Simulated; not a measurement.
# VSe2: parallel and opposed starts, part 2 of 2

Aim: find out whether VSe2 carries moments, and which collinear order costs least.

Plane-wave spin-polarised DFT; first run at LDA with U = 3.2 eV on V d; each input names its own settings.

So far, largest site moment (μB): step 2 (order 1, typed as ferro +) 1.47; step 3 (run 2 (antiferro q=(0,1/2,1/2) +−)) 1.44; step 4 (start 3: antiferro q=(0,0,1/2) +−) 1.52; step 5 (start 4: antiferro q=(0,1/2,0) +−) 1.46; step 6 (run 5 (antiferro q=(0,1/2,1/2) +−)) 1.44.

The database entry behind the starting cell differs from later determinations by our own check (c about 0.5 % long), so it need not match the best structure at ambient conditions.

In doubt: warnings of the run leave room for a lower electronic state (step 8), so energies may not be the lowest and differences between runs may mislead.

## 7. Order 6, typed as ferro +

The same order again, its shells started from the orbital state of the lowest run.

Input file input.yaml:

```yaml
crystal:
  lattice:
    - [3.355, 0.0, 0.0]
    - [-1.6775, 2.9055152297, 0.0]
    - [0.0, 0.0, 6.134]
  atoms:
    - { symbol: V, position: [0.0, 0.0, 0.0], spin: 2.0 }
    - { symbol: Se, position: [0.3333333333, 0.6666666667, 0.25] }
    - { symbol: Se, position: [0.6666666667, 0.3333333333, 0.75] }
magnetization:
  spin_polarized: true
kpoints:
  mp_grid: { grid: [8, 8, 4] }
hamiltonian:
  xc: lda
  hubbard:
    occupation_matrices:
      a0_more:
        matrix:
          - [0.2808, -0.0001, -0.0862, 0.1534, 0.0001]
          - [-0.0001, 0.6115, 0.0, 0.0, -0.1783]
          - [-0.0862, 0.0, 0.6022, -0.1791, 0.0]
          - [0.1534, 0.0, -0.1791, 0.63, 0.0]
          - [0.0001, -0.1783, 0.0, 0.0, 0.6598]
      a0_less:
        matrix:
          - [0.1302, 0.0, -0.0128, -0.0115, 0.0]
          - [0.0, 0.3083, 0.0, 0.0, 0.1072]
          - [-0.0128, 0.0, 0.2721, 0.1039, 0.0]
          - [-0.0115, 0.0, 0.1039, 0.1658, 0.0]
          - [0.0, 0.1072, 0.0, 0.0, 0.1534]
    sites:
      - { site: 0, l: d, u_eff: 3.2, starting_ns: [{ spin: up, occupation_matrix: a0_more }, { spin: down, occupation_matrix: a0_less }] }
scf:
  occupations: { method: fermi_dirac, width: 0.05 }
  lower_state_search: "off"
checkpoint:
  write: ground.run
  compress: false
  write_wavefunctions: false
  write_every: 100000
```

On the command line:

```
dft run input.yaml --threads 2 --pin off --max-ram 5120MiB --backend cpu --events-out ev --progress --plain --runs-dir out
```

Run time: 31 s. Hardware: 2 threads of Arm Neoverse V1, shared host; peak memory 0.64 GiB; 59 s of CPU time.

The run ends ferromagnetic, with moments up to 1.51 μB, 0.789 meV an atom above the first run in free energy.

It lies 0.789 meV an atom above the earlier run of this order.

Between step 2 and this run (lower state search off and start orbitals matrices of the lowest run) the value for the largest site moment moves from 1.47 μB to 1.51 μB (+3 %).

## 8. Start 7: antiferro q=(0,0,1/2) +−

The same order again, its shells started from the orbital state of the lowest run.

input.yaml, as its differences from that of step 7:

```diff
@@ -4,7 +4,10 @@
     - [-1.6775, 2.9055152297, 0.0]
-    - [0.0, 0.0, 6.134]
+    - [0.0, 0.0, 12.268]
   atoms:
     - { symbol: V, position: [0.0, 0.0, 0.0], spin: 2.0 }
-    - { symbol: Se, position: [0.3333333333, 0.6666666667, 0.25] }
-    - { symbol: Se, position: [0.6666666667, 0.3333333333, 0.75] }
+    - { symbol: V, position: [0.0, 0.0, 0.5], spin: -2.0 }
+    - { symbol: Se, position: [0.3333333333, 0.6666666667, 0.125] }
+    - { symbol: Se, position: [0.3333333333, 0.6666666667, 0.625] }
+    - { symbol: Se, position: [0.6666666667, 0.3333333333, 0.375] }
+    - { symbol: Se, position: [0.6666666667, 0.3333333333, 0.875] }
 magnetization:
@@ -12,3 +15,3 @@
 kpoints:
-  mp_grid: { grid: [8, 8, 4] }
+  mp_grid: { grid: [8, 8, 2] }
 hamiltonian:
@@ -33,2 +36,3 @@
       - { site: 0, l: d, u_eff: 3.2, starting_ns: [{ spin: up, occupation_matrix: a0_more }, { spin: down, occupation_matrix: a0_less }] }
+      - { site: 1, l: d, u_eff: 3.2, starting_ns: [{ spin: up, occupation_matrix: a0_less }, { spin: down, occupation_matrix: a0_more }] }
 scf:
```

Elapsed: 37 s, on 2 threads; peak memory 0.93 GiB; 73 s of CPU time.

The program warns that the typed orbital occupations were not kept in this run.

The run ends antiferromagnetic, with moments up to 1.46 μB, 1.79 meV an atom above the first run in free energy.

It lies 1.47 meV an atom below the earlier run of this order.

Between step 4 and this run (start orbitals matrices of the lowest run) the value for the largest site moment moves from 1.52 μB to 1.46 μB (-4 %).

## 9. Ranking

Lowest of the starts tried; no proof of the ground state. Ranking, by row:

```csv
typed order,final state,order kept,energy over the lowest (meV an atom),energy (meV a magnetic atom),largest moment (μB),net moment (μB a cell),atoms
"antiferro q=(0,1/2,0) +-",antiferromagnetic,yes,0,0,1.461,0,6
"antiferro q=(0,1/2,1/2) +-",antiferromagnetic,yes,0.61,1.83,1.444,0,6
ferro +,ferromagnetic,yes,6.996,20.99,1.468,1.269,3
"antiferro q=(0,0,1/2) +-",antiferromagnetic,yes,8.785,26.36,1.463,0,6
```

## 10. Do the couplings give these energies?

Couplings from a run on the lowest state (constrained moments), the nearest shells, then any above a tenth of the largest J:

```csv
pair,distance (Å),mean J (meV),range within the shell (meV)
V–V,3.35,-3.55,9.5
V–V,5.81,2.29,0.69
V–V,6.13,0.222,0
V–V,6.71,2.96,0.56
V–V,6.99,0.0727,0.23
V–V,8.45,-0.0727,0.14
V–V,8.88,0.411,0.54
V–V,9.09,0.00253,0.22
```

With E = −Σ J e·e over ordered pairs, summed pair by pair out to 11.62 Å, the orders cost (meV a magnetic atom):

```csv
typed order,self-consistent,from the couplings
"antiferro q=(0,1/2,0) +-",0.0,0.0
"antiferro q=(0,1/2,1/2) +-",1.8,3.9
ferro +,21.0,34.6
"antiferro q=(0,0,1/2) +-",26.4,33.9
```

## 11. Results

| Item | Value |
| --- | --- |
| lowest state found | antiferromagnetic (typed antiferro q=(0,1/2,0) +−) |
| largest site moment in that state | 1.46 μB |
| net moment a cell in that state | 0 μB |
| next state | antiferromagnetic, 1.83 meV a magnetic atom higher |

**Reading.** Of the runs that finished, the antiferromagnetic state from the start «antiferro q=(0,1/2,0) +−» lies lowest, with moments up to 1.46 μB, 1.8 meV a magnetic atom below the next, another antiferromagnetic state. The two lowest states lie so close that the mesh, the functional or spin–orbit coupling could swap them. The moments on V change by no more than 2 % between the orders, so they keep their size. Some runs did not keep the orbital occupations they were started from; how far that moves their energies was not tested. The couplings rank the orders otherwise than the self-consistent runs; why was not tested. These are free energies at a smearing of 0.05 eV; extrapolated to zero width the step to the next state is 0.932 meV a magnetic atom.

To bear in mind: The k meshes of the cells are not all equivalent, which blurs small differences. Only free energies at a smearing of 0.05 eV are compared; with states at the Fermi level the differences shift at zero width. Only 4 distinct collinear end states were compared; further patterns, canted and longer-period orders are not in the ranking. The cell is a database entry; whether it is the phase that this substance takes at low temperature was not checked, so the results belong to this structure alone. The program's own search for lower states was off in the run that this rests on. This state has no gap, for one spin at least. Whether the real crystal is a metal was not checked: correlation or a distortion that this level or cell lacks can open a gap in such compounds, and a U can create order in a metal.

[Logs and program files are shortened in this print: banners, set-up blocks, solver, clock and traceback lines can be left out without a mark of their own.]

[Logs are printed without paths, hosts, clocks, repeated set-up lines and the standing remarks that a program may print on its own settings, such as how far it seeks lower states.]

[Hosts, paths, dates, database ids (printed as entryN), source tags and the programs' standing remarks are cut or masked in the printed files.]

[Where a cell is said to come from a database of computed structures, the database is the Materials Project.]
